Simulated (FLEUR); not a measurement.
## Magnetic state of EuO from several starts

Aim: find out whether EuO carries moments, and which collinear order costs least.

Method: PBE with U = 6 eV on Eu f; all-electron FLAPW, Dirac cores, scalar-relativistic bands, in FLEUR MaX-R8.1.

### 1. Starting point

The structure is cubic, space group Fm-3m (No. 225). Conventional cell: a = 5.144 Å, b = 5.144 Å, c = 5.144 Å, α = 90.00°, β = 90.00°, γ = 90.00°. Nearest to Eu lie 6 O at 2.57 Å. Nearest to O lie 6 Eu at 2.57 Å. Farther neighbours and most contacts between anions are not listed.

Coordinates:

```xyz
2
Lattice="0.0000 2.5720 2.5720 2.5720 0.0000 2.5720 2.5720 2.5720 0.0000" Properties=species:S:1:pos:R:3 pbc="T T T"
Eu    0.0000    0.0000    0.0000
O     2.5720    2.5720    2.5720
```

### 2. Order 1, typed as ferro +

The parallel start is the test of whether parallel moments hold. The U counters the self-interaction that shrinks the moments of a localised shell.

The file n_mmp_mat seeds the f occupations with whole cubic orbitals by Hund's first rule, so that the U acts from the first pass. inpgen writes inp.xml from crystal.txt; cutoffs, mixing, functional, smearing and local orbitals are then set in the file. The k list default-1 (kpts.xml, not shown) is a Γ-centred 8×8×8 mesh; where the ranks do not divide the number of points, some are split in two of half the weight.

inp.xml

```
<?xml version="1.0" encoding="UTF-8" standalone="no"?>
<fleurInput fleurInputVersion="0.39">
   <comment>
      EuO
   </comment>
   <calculationSetup>
      <cutoffs Kmax="3.6" Gmax="10.8" GmaxXC="10.8" numbands="0"/>
      <scfLoop itmax="120" minDistance="0.0001" maxIterBroyd="15" imix="Anderson" alpha="0.05" precondParam="0.0" spinf="2.0" sdNocoIR="T"/>
      <coreElectrons ctail="T" frcor="F" kcrel="0" coretail_lmax="0"/>
      <xcFunctional name="pbe" relativisticCorrections="F"/>
      <magnetism jspins="2"/>
      <soc l_soc="F" theta="0.0" phi="0.0" spav="F"/>
      <expertModes spex="0" secvar="F"/>
      <geometryOptimization l_f="F" forcealpha="1.0" forcemix="BFGS" epsdisp="0.00001" epsforce="0.00001"/>
      <ldaU l_linMix="F" mixParam="0.05" spinf="1.0"/>
   </calculationSetup>
   <cell>
      <bzIntegration valenceElectrons="23.0" mode="hist" fermiSmearingEnergy="0.00183747">
         <kPointListSelection listName="default-1"/>
         <xi:include xmlns:xi="http://www.w3.org/2001/XInclude" href="kpts.xml"> </xi:include>
      </bzIntegration>
      <xi:include xmlns:xi="http://www.w3.org/2001/XInclude" href="sym.xml"> </xi:include>
      <bulkLattice scale="1.0">
         <bravaisMatrix>
            <row-1>    0.0000000000000000     4.8602811061649698     4.8602811061649698</row-1>
            <row-2>    4.8602811061649698     0.0000000000000000     4.8602811061649698</row-2>
            <row-3>    4.8602811061649698     4.8602811061649698     0.0000000000000000</row-3>
         </bravaisMatrix>
      </bulkLattice>
   </cell>
   <atomSpecies>
      <species name="Europium (7.000" element="Eu" atomicNumber="63">
         <mtSphere radius="2.8" gridPoints="925" logIncrement="0.014"/>
         <atomicCutoffs lmax="10" lnonsphr="8"/>
         <electronConfig flipSpins="F">
            <coreConfig>(1s1/2) (2s1/2) (2p1/2) (2p3/2) (3s1/2) (3p1/2) (3p3/2) (4s1/2) (3d3/2) (3d5/2) (4p1/2) (4p3/2) (4d3/2) (4d5/2)</coreConfig>
            <valenceConfig>(5s1/2) (5p1/2) (5p3/2) (6s1/2) (4f5/2) (4f7/2)</valenceConfig>
            <stateOccupation state="(4f5/2)" spinUp="3.0" spinDown="0.0"/>
            <stateOccupation state="(4f7/2)" spinUp="4.0" spinDown="0.0"/>
         </electronConfig>
         <energyParameters s="6" p="6" d="5" f="4"/>
         <ldaU l="3" U="6.0" J="0.0" l_amf="F"/>
         <lo type="SCLO" l="0" n="5" eDeriv="0"/>
         <lo type="SCLO" l="1" n="5" eDeriv="0"/>
      </species>
      <species name="Oxygen (O)" element="O" atomicNumber="8">
         <mtSphere radius="1.71" gridPoints="565" logIncrement="0.019"/>
         <atomicCutoffs lmax="6" lnonsphr="4"/>
         <electronConfig flipSpins="F">
            <coreConfig>(1s1/2)</coreConfig>
            <valenceConfig>(2s1/2) (2p1/2) (2p3/2)</valenceConfig>
            <stateOccupation state="(2p1/2)" spinUp="0.666667" spinDown="0.666667"/>
            <stateOccupation state="(2p3/2)" spinUp="1.333333" spinDown="1.333333"/>
         </electronConfig>
         <energyParameters s="2" p="2" d="3" f="4"/>
      </species>
   </atomSpecies>
   <atomGroups>
      <atomGroup species="Europium (7.000">
         <relPos label="                   1">.0000000000 .0000000000 .0000000000</relPos>
         <force calculate="T" relaxXYZ="TTT"/>
      </atomGroup>
      <atomGroup species="Oxygen (O)">
         <relPos label="                   2">1.000/2.000 1.000/2.000 1.000/2.000</relPos>
         <force calculate="T" relaxXYZ="TTT"/>
      </atomGroup>
   </atomGroups>
   <output dos="F" band="F" slice="F">
      <bandDOS minEnergy="-.5*Htr" maxEnergy="0.5*Htr" sigma="0.015" storeEVData="T"/>
      <plotting iplot="0" polar="F">
         <plot TwoD="T" vec1="  1.0  0.0  0.0" vec2="  0.0  1.0  0.0" vec3="  0.0  0.0  1.0" zero="  0.0  0.0  0.0" file="plot"/>
      </plotting>
      <moessbauerParams electricFieldGradient="F" isomerShift="F" coreHyperfine="F" valenceHyperfine="F"/>
   </output>
</fleurInput>
```

crystal.txt

```
EuO
&input film=F cartesian=F /
0.00000000000  2.57195000000  2.57195000000
2.57195000000  0.00000000000  2.57195000000
2.57195000000  2.57195000000  0.00000000000
1.8897261246
1.0 1.0 1.0

2
63 0.00000000000  0.00000000000  0.00000000000 : 7.000
8 0.50000000000  0.50000000000  0.50000000000

&kpt div1=8 div2=8 div3=8 gamma=T /
```

The run is started by

```
> OMP_NUM_THREADS=1 inpgen -f crystal.txt > inpgen.log  # inp.xml is then edited as shown
> OMP_NUM_THREADS=1 mpirun -n 4 fleur_MPI > fleur.log
```

The program printed:

```text
Welcome to FLEUR        (www.flapw.de)
      MaX-Release 8.1          (www.max-centre.eu)

 ========== k-point set info ==========
 Selected k-point list: default-1
 k-point list type: mesh
 0 x 0 x 0
 Number of k points: 32

 ------------Calculation Setup---------------------------
 Number of MPI-tasks      :            4
 Number of PE/node        :            4
 Number of OMP-threads    :            1
 k-points in parallel     :            4
 pe's per k-point         :            1
 No of k-point loops      :            8
 Eigenvalue solver        :       lapack
 Number of basis functions:          202
 Approximate size of matrices (H+S) per k-point:         0.001 GB
 --------------------------------------------------------
 Iteration:     1   Distance:      20.21752567 me/bohr^3
 Iteration:     2   Distance:      16.60302438 me/bohr^3
 Iteration:     3   Distance:       6.23875528 me/bohr^3
 Iteration:     4   Distance:       5.66263329 me/bohr^3
 Iteration:     5   Distance:       3.84643612 me/bohr^3
 Iteration:     6   Distance:       0.67070472 me/bohr^3
 Iteration:     7   Distance:       0.62098427 me/bohr^3
 Iteration:     8   Distance:       0.30065606 me/bohr^3
 Iteration:     9   Distance:       0.20323292 me/bohr^3
 Iteration:    10   Distance:       0.03892683 me/bohr^3
 Iteration:    11   Distance:       0.03375966 me/bohr^3
 Iteration:    12   Distance:       0.00888354 me/bohr^3
 Iteration:    13   Distance:       0.02150257 me/bohr^3
 Iteration:    14   Distance:       0.00125720 me/bohr^3
 Iteration:    15   Distance:       0.00100626 me/bohr^3
 Iteration:    16   Distance:       0.00079385 me/bohr^3
 Iteration:    17   Distance:       0.00030641 me/bohr^3
 Iteration:    18   Distance:       0.00017387 me/bohr^3
 Iteration:    19   Distance:       0.00004725 me/bohr^3

 ********************************************************************
 Run finished successfully
 Stop message:
   all done
 ********************************************************************

--- out.xml (last complete iteration) ---
<iteration numberForCurrentRun="   19" overallNumber="   19">
         [... left out ...]
         <bandgap value="0.3133681657" units="eV"/>
         <sumValenceSingleParticleEnergies value="-1.5232110778" units="Htr"/>
         <FermiEnergy value="0.3174805083" units="Htr"/>
         <valenceDensity>
            <mtCharges spin="1">
               <mtCharge atomType="1" total="11.1217399" s="1.0467614" p="2.9510288" d="0.2298808" f="6.8849982"/>
               <mtCharge atomType="2" total="2.6631003" s="0.8273383" p="1.8312113" d="0.0038006" f="0.0006275"/>
            </mtCharges>
            <mtCharges spin="2">
               <mtCharge atomType="1" total="4.1700386" s="1.0375960" p="2.9187048" d="0.1679386" f="0.0365112"/>
               <mtCharge atomType="2" total="2.7551189" s="0.8327525" p="1.9201922" d="0.0017772" f="0.0003248"/>
            </mtCharges>
            <spinDependentCharge spin="1" total="15.0000000" interstitial="1.2151598" mtSpheres="13.7848402"/>
            <spinDependentCharge spin="2" total="8.0000000" interstitial="1.0748425" mtSpheres="6.9251575"/>
            <totalCharge value="23.0000000000"/>
         </valenceDensity>
         [... left out ...]
         <allElectronCharges>
            <spinDependentCharge spin="1" total="39.0000000" interstitial="1.2151688" mtSpheres="37.7848312"/>
            <spinDependentCharge spin="2" total="32.0000000" interstitial="1.0748535" mtSpheres="30.9251465"/>
            <totalCharge value="70.9999999921"/>
         </allElectronCharges>
         <magneticMomentsInMTSpheres units="muBohr">
            <globalMagMoment atomType="1" vec="0.00000   0.00000   6.95170"/>
            <localMagMoment atomType="1" vec="0.00000   0.00000   6.95170"/>
            <globalMagMoment atomType="2" vec="0.00000   0.00000  -0.09202"/>
            <localMagMoment atomType="2" vec="0.00000   0.00000  -0.09202"/>
         </magneticMomentsInMTSpheres>
         <moessbauerParams unitsHFF="kG" unitsIS="e/bohr^3" unitsEFG="Htr/bohr^2">
         </moessbauerParams>
         <totalEnergy value="   -10927.8453594811" units="Htr">
            <sumOfEigenvalues value="    -6706.2579320411">
               <coreElectrons value="-6704.7347209633"/>
               <valenceElectrons value="-1.5232110778"/>
            </sumOfEigenvalues>
            <densityCoulombPotentialIntegral value="-18252.3385098061"/>
            <densityEffectivePotentialIntegral value="-18581.9906614754"/>
            <chargeDenXCDenIntegral value="-252.3562027587"/>
            <FockExchangeEnergyValence value="0.0000000000"/>
            <FockExchangeEnergyCore value="0.0000000000"/>
            <atomTypeDependentContributions atomType="1">
               <electronNucleiInteractionDifferentMTs value="13306.1281782726"/>
               <MadelungTerm value="-28.1926952514"/>
            </atomTypeDependentContributions>
            <atomTypeDependentContributions atomType="2">
               <electronNucleiInteractionDifferentMTs value="88.6536583615"/>
               <MadelungTerm value="-2.8247316627"/>
            </atomTypeDependentContributions>
            <dftUCorrection value="-0.7466322946"/>
            <tkbTimesEntropy value="0.0000071538"/>
            <freeEnergy value="-10927.8453666349"/>
            <extrapolationTo0K value="-10927.8453630580"/>
         </totalEnergy>
         <ldaUDensityMatrix>
            <densityMatrixFor spin="1" atomType="1" uIndex="1" l="3" U="6.00000000" J="0.00000000">
               (+0.98553,+0.00000) (+0.00000,+0.00000) (+0.00000,+0.00000) (+0.00000,+0.00000) (+0.00113,+0.00000) (+0.00000,+0.00000) (+0.00000,+0.00000)
               (+0.00000,+0.00000) (+0.97883,+0.00000) (+0.00000,+0.00000) (+0.00000,+0.00000) (+0.00000,+0.00000) (+0.00524,+0.00000) (+0.00000,+0.00000)
               (+0.00000,+0.00000) (+0.00000,+0.00000) (+0.98494,+0.00000) (+0.00000,+0.00000) (+0.00000,+0.00000) (+0.00000,+0.00000) (+0.00113,+0.00000)
               (+0.00000,+0.00000) (+0.00000,+0.00000) (+0.00000,+0.00000) (+0.98640,+0.00000) (+0.00000,+0.00000) (+0.00000,+0.00000) (+0.00000,+0.00000)
               (+0.00113,+0.00000) (+0.00000,+0.00000) (+0.00000,+0.00000) (+0.00000,+0.00000) (+0.98494,+0.00000) (+0.00000,+0.00000) (+0.00000,+0.00000)
               (+0.00000,+0.00000) (+0.00524,+0.00000) (+0.00000,+0.00000) (+0.00000,+0.00000) (+0.00000,+0.00000) (+0.97883,+0.00000) (+0.00000,+0.00000)
               (+0.00000,+0.00000) (+0.00000,+0.00000) (+0.00113,+0.00000) (+0.00000,+0.00000) (+0.00000,+0.00000) (+0.00000,+0.00000) (+0.98553,+0.00000)
            </densityMatrixFor>
            <densityMatrixFor spin="2" atomType="1" uIndex="1" l="3" U="6.00000000" J="0.00000000">
               (+0.00692,+0.00000) (+0.00000,+0.00000) (+0.00000,+0.00000) (+0.00000,+0.00000) (+0.00331,+0.00000) (+0.00000,+0.00000) (+0.00000,+0.00000)
               (+0.00000,+0.00000) (+0.00137,+0.00000) (+0.00000,+0.00000) (+0.00000,+0.00000) (+0.00000,+0.00000) (+0.00127,+0.00000) (+0.00000,+0.00000)
               (+0.00000,+0.00000) (+0.00000,+0.00000) (+0.00521,+0.00000) (+0.00000,+0.00000) (+0.00000,+0.00000) (+0.00000,+0.00000) (+0.00331,+0.00000)
               (+0.00000,+0.00000) (+0.00000,+0.00000) (+0.00000,+0.00000) (+0.00949,+0.00000) (+0.00000,+0.00000) (+0.00000,+0.00000) (+0.00000,+0.00000)
               (+0.00331,+0.00000) (+0.00000,+0.00000) (+0.00000,+0.00000) (+0.00000,+0.00000) (+0.00521,+0.00000) (+0.00000,+0.00000) (+0.00000,+0.00000)
               (+0.00000,+0.00000) (+0.00127,+0.00000) (+0.00000,+0.00000) (+0.00000,+0.00000) (+0.00000,+0.00000) (+0.00137,+0.00000) (+0.00000,+0.00000)
               (+0.00000,+0.00000) (+0.00000,+0.00000) (+0.00331,+0.00000) (+0.00000,+0.00000) (+0.00000,+0.00000) (+0.00000,+0.00000) (+0.00692,+0.00000)
            </densityMatrixFor>
         </ldaUDensityMatrix>
         <ldaUDensityMatrixConvergence>
            <distance spin="1" distance="0.000001"/>
            <distance spin="2" distance="0.000000"/>
         </ldaUDensityMatrixConvergence>
         <densityConvergence units="me/bohr^3">
            <chargeDensity spin="1" distance="0.0000276325"/>
            <chargeDensity spin="2" distance="0.0000305605"/>
            <overallChargeDensity distance="0.0000340883"/>
            <spinDensity distance="0.0000472545"/>
         </densityConvergence>
      </iteration>
```

Elapsed: 13 s, on 4 MPI ranks of Arm Neoverse V1, shared host; peak memory 0.22 GiB.

Read from the output:

```
free energy                                                       : -297361.8211 eV
program's band gap on this mesh (in a metal only a level spacing) : 0.3134 eV
magnetization                                                     : 7 μB
final state                                                       : ferromagnetic, with opposed induced moments
largest moment                                                    : 6.952 μB
```

After 19 cycles the largest moment stands at 6.95 μB.

(Part 1 of 3 ends here.)

[Logs and program files are shortened in this print: banners, set-up blocks, solver, clock and traceback lines can be left out without a mark of their own.]

[Logs are printed without paths, hosts, clocks, repeated set-up lines and the standing remarks that a program may print on its own settings, such as how far it seeks lower states.]

[Hosts, paths, dates, database ids (printed as entryN), source tags and the programs' standing remarks are cut or masked in the printed files.]

[Where a cell is said to come from a database of computed structures, the database is the Materials Project.]
